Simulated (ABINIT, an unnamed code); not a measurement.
# RbCaH3 (Pm-3m): the gap against temperature, part 2 of 2

Wanted: the electron-phonon correction to the gap of RbCaH3 (Pm-3m).

ABINIT 10.8.3; DFT LDA, scalar-relativistic, plane waves, PseudoDojo norm-conserving pseudopotentials.

So far. Step 14 (Electron-phonon self-energy): At 0 K, on the mass shell, the valence top moves by +206 meV and the conduction bottom by -52 meV; Fan and Debye-Waller terms largely cancel. The relaxed cell has a = 4.397 Å (conventional setting).

**15. Electron-phonon self-energy**

On the same mesh the broadening is made smaller; the limit of no broadening needs ever denser meshes.

File zpr.abi:

```
# electron-phonon self-energy
optdriver 7
eph_task 4
getwfk_filepath "nscfo_WFK"
getddb_filepath "all_DDB"
getdvdb_filepath "all_DVDB"
getpot_filepath "gso_POT"
eph_stern 1
ddb_ngqpt 2 2 2
eph_ngqpt_fine 8 8 8
eph_intmeth 1
zcut 0.02 eV
tmesh 0.0 100.0 7
gw_qprange 0
symsigma 1
eph_np_pqbks 1 4 1 1 1
dipquad 0
quadquad 0
prtphdos 0
ph_nqpath 0

# basis, mesh and filling
ecut 31.0
ngkpt 8 8 8
nshiftk 1
shiftk 0.0 0.0 0.0
istwfk *1
occopt 1
nband 17
nstep 100
diemac 9.0
prtebands 0
prtgsr 0
useylm 1

# cell and atoms
acell 3*1.0 Angstrom
rprim 
    4.397240053 0.0 0.0
    0.0 4.397240053 0.0
    0.0 0.0 4.397240053
ntypat 3
znucl 37 20 1
natom 5
typat 1 2 3 3 3
xred 
    0.0 0.0 0.0
    0.5 0.5 0.5
    0.0 0.5 0.5
    0.5 0.0 0.5
    0.5 0.5 0.0
pp_dirpath "./pseudo"
pseudos "Rb.upf, Ca.upf, H.upf"
```

The run is started by

```bash
$ OMP_NUM_THREADS=1 mpirun -n 4 abinit zpr.abi > zpr.log
```

Numbers from this step:

* zero-point shift of the gap: -285 meV
* shift of the gap at 300 K: -335 meV

At zero temperature. Terms at the band edges:

```
             edge  k (fractions)  Kohn-Sham level (eV)  Fan (meV)  Debye-Waller (meV)  sum (meV)      Z
      valence top      0.5 0.5 0                 0.384      -2440                2670        231   0.57
conduction bottom      0.5 0.5 0                 3.213       -317                 263        -54  0.848
```

At 0 K, on the mass shell, the valence top moves by +231 meV and the conduction bottom by -54 meV; Fan and Debye-Waller terms largely cancel.

**16. The sums compared**

A converged shift doesn't depend on mesh or broadening.

On the mass shell; meshes finer than the solved one use interpolated potentials. Shifts by mesh:

```
q mesh of the sum  broadening (eV)  shift at 0 K (meV)  shift at 300 K (meV)
            2x2x2              0.1                -105                   -87
            4x4x4              0.1                -185                  -209
            8x8x8              0.1                -258                  -292
            8x8x8             0.02                -285                  -335
```

**17. Cross-check with the unnamed code**

A second program on the same cell, potentials, cutoff and meshes tests the implementation of the phonon response, not its convergence. Its field response is summed in its own way.

This step: DFT LDA, scalar-relativistic, plane waves, PseudoDojo norm-conserving pseudopotentials (unnamed code).

File input.yaml:

```yaml
crystal:
  lattice:
    - [4.3972400533, 0.0, 0.0]
    - [0.0, 4.3972400533, 0.0]
    - [0.0, 0.0, 4.3972400533]
  atoms:
    - { symbol: Rb, position: [0.0, 0.0, 0.0] }
    - { symbol: Ca, position: [0.5, 0.5, 0.5] }
    - { symbol: H, position: [0.0, 0.5, 0.5] }
    - { symbol: H, position: [0.5, 0.0, 0.5] }
    - { symbol: H, position: [0.5, 0.5, 0.0] }
kpoints:
  mp_grid: { grid: [4, 4, 4] }
hamiltonian:
  xc: lda
  pseudopotentials: { kind: nc, accuracy: standard }
scf:
  occupations: { method: fixed }
output:
  eigenvalues: true
basis:
  ecutwfc: 843.553
phonons:
  method: dfpt
  dielectric: true
  rigid_motions: translations
  qmesh: [2, 2, 2]
  temperatures: { t_max: 1000, t_step: 50 }
  qpath:
    path:
      - [[0.0, 0.0, 0.0], [0.0, 0.5, 0.0], [0.5, 0.5, 0.0], [0.0, 0.0, 0.0], [0.5, 0.5, 0.5], [0.0, 0.5, 0.0]]
      - [[0.5, 0.5, 0.5], [0.5, 0.5, 0.0]]
    npoints: 10
```

The run is started by

```bash
$ dft run input.yaml --threads 4 --pin off --max-ram 8192MiB --backend cpu --events-out ev --progress --plain --runs-dir out
```

Elapsed: 87 s, on 4 threads; peak memory 0.71 GiB; 4.5 min of CPU time.

Numbers from this step:

- sum-rule residual before enforcement: 1.70e-4 eV/Å²
- miss of the charge sum rule: 7.68e-4 e
- estimated error of the dielectric tensor: 0.008056
- estimated error of the Born charges: 0.01067 e
- mean frequency: 472.1 cm⁻¹
- Debye temperature (second moment): 1182 K
- logarithmic mean frequency: 294.4 cm⁻¹
- lowest optical zone-centre mode: 108.2 cm⁻¹
- mean high-frequency dielectric constant: 3.455
- largest Born charge in size (third of the trace): 1.736 e
- mean static dielectric constant: 11.92
- zero-point energy per atom: 87.8 meV
- heat capacity at 300 K: 17.05 J/(mol atoms K)
- vibrational entropy at 300 K: 22.28 J/(mol atoms K)

Transverse modes. Lines of the infrared spectrum (strongest = 100):

| position (cm⁻¹) | label | IR intensity ((D/Å)²/amu), degenerate modes summed, relative |
| --- | --- | --- |
| 108 | T1u | 2.5 |
| 348 | T2u | 0.0 |
| 404 | T1u | 100 |
| 1206 | T1u | 60 |

The log warns that the force constants on this k mesh are to be taken as unconverged.

**18. Side by side: ABINIT PseudoDojo and the unnamed code, PseudoDojo**

Worked out from the results:

| Property | Result |
| --- | --- |
| root-mean-square difference | 0.05 cm⁻¹ |
| largest difference | 0.11 cm⁻¹ |
| root-mean-square difference on the path | 0.1 cm⁻¹ |
| largest difference on the path | 0.7 cm⁻¹ |

The 12 of 57 modes that differ most. Frequencies side by side:

```
q (reciprocal lattice)  mode  ABINIT PseudoDojo (cm⁻¹)  unnamed, PseudoDojo (cm⁻¹)
                 0 0 0    13                      1206                       1206
                 0 0 0    14                      1206                       1206
                 0 0 0    15                      1206                       1206
               0.5 0 0    13                      1206                       1206
               0.5 0 0    14                      1206                       1206
               0.5 0 0    15                      1314                       1314
             0.5 0.5 0    13                      1205                       1205
             0.5 0.5 0    14                      1222                       1222
             0.5 0.5 0    15                      1347                       1347
           0.5 0.5 0.5    13                      1222                       1222
           0.5 0.5 0.5    14                      1222                       1222
           0.5 0.5 0.5    15                      1365                       1365
```

The two runs side by side. Further quantities:

| quantity | ABINIT PseudoDojo | unnamed code, PseudoDojo |
| --- | --- | --- |
| mean ε∞ | 3.478 | 3.455 |
| largest Born charge in size (e; the first before, the second after the charge sum rule) | 1.742 | 1.737 |

The interpolated bands of the two lie on top of each other.

At the solved wavevectors the largest difference (acoustic modes at Γ apart) is 0.008 % of the highest mode.

**19. Summary of results**

```yaml
space_group_after_relaxation: Pm-3m
volume_per_atom: 17.0 Å³
highest_optical_zone_centre_mode_no_lo_to_term: 1206 cm⁻¹
lowest_optical_zone_centre_mode: 108.3 cm⁻¹
highest_mode_moved_by_the_lo_to_term: 1291 cm⁻¹
mean_high_frequency_dielectric_constant: 3.48
largest_born_charge_in_size_third_of_the_trace: 1.74 e
mean_static_dielectric_constant: 12.0
q_mesh: 2×2×2
lowest_mode_on_the_q_mesh_acoustic_ones_at_the_zone_centre_apart: 60.0 cm⁻¹
zero_point_energy_per_atom: 87.7 meV
heat_capacity_at_300_k: 17.1 J/(mol atoms K)
vibrational_entropy_at_300_k: 22.2 J/(mol atoms K)
kohn_sham_gap_on_the_mesh: 2.83 eV
zero_point_shift_of_the_gap: -285 meV
shift_of_the_gap_at_300_k: -335 meV
imaginary_modes_on_the_q_mesh: none
largest_difference_from_dft_pseudodojo: 0.11 cm⁻¹
```

In words: Electron-phonon coupling alone, on the mass shell and without the expansion of the lattice, changes the 2.83 eV Kohn-Sham gap of RbCaH3 (Pm-3m) by -285 meV at 0 K and by -335 meV at 300 K, in the last sum; the other sums gave -105, -185 and -258 meV at 0 K, so the value is not converged. At the LDA level the optical modes of RbCaH3 (Pm-3m) at the zone centre (no LO-TO term) run from 108 to 1206 cm⁻¹. Along the directions run, the highest mode that the macroscopic field moves lies at 1291 cm⁻¹. Lattice motion raises the mean dielectric constant from 3.478 to 12.02. ABINIT PseudoDojo and the unnamed code, PseudoDojo agree to 0.11 cm⁻¹ (0.008 % of the highest mode compared) on all solved modes but the acoustic ones at Γ, without the LO-TO term. These are harmonic frequencies at zero temperature: anharmonic shifts and linewidths and thermal expansion are left out. The unnamed code warns that the cutoff lies 16 % under the one recommended for these files; agreement at one cutoff is not convergence. The unnamed code's log warns that force constants on this k mesh are to be taken as unconverged, an error that the frequencies of both programs share. The relaxed cell is 10 % smaller in volume than the measured one, and all results belong to that cell. The q mesh stands for a supercell only 8.8 Å across, so branches between the solved wavevectors are rough.

[Host names and launcher messages were left out of these logs when they were recorded.]

[Logs are printed without paths, hosts, clocks, repeated set-up lines and the standing remarks that a program may print on its own settings, such as how far it seeks lower states.]

[Hosts, paths, dates, database ids (printed as entryN), source tags and the programs' standing remarks are cut or masked in the printed files.]
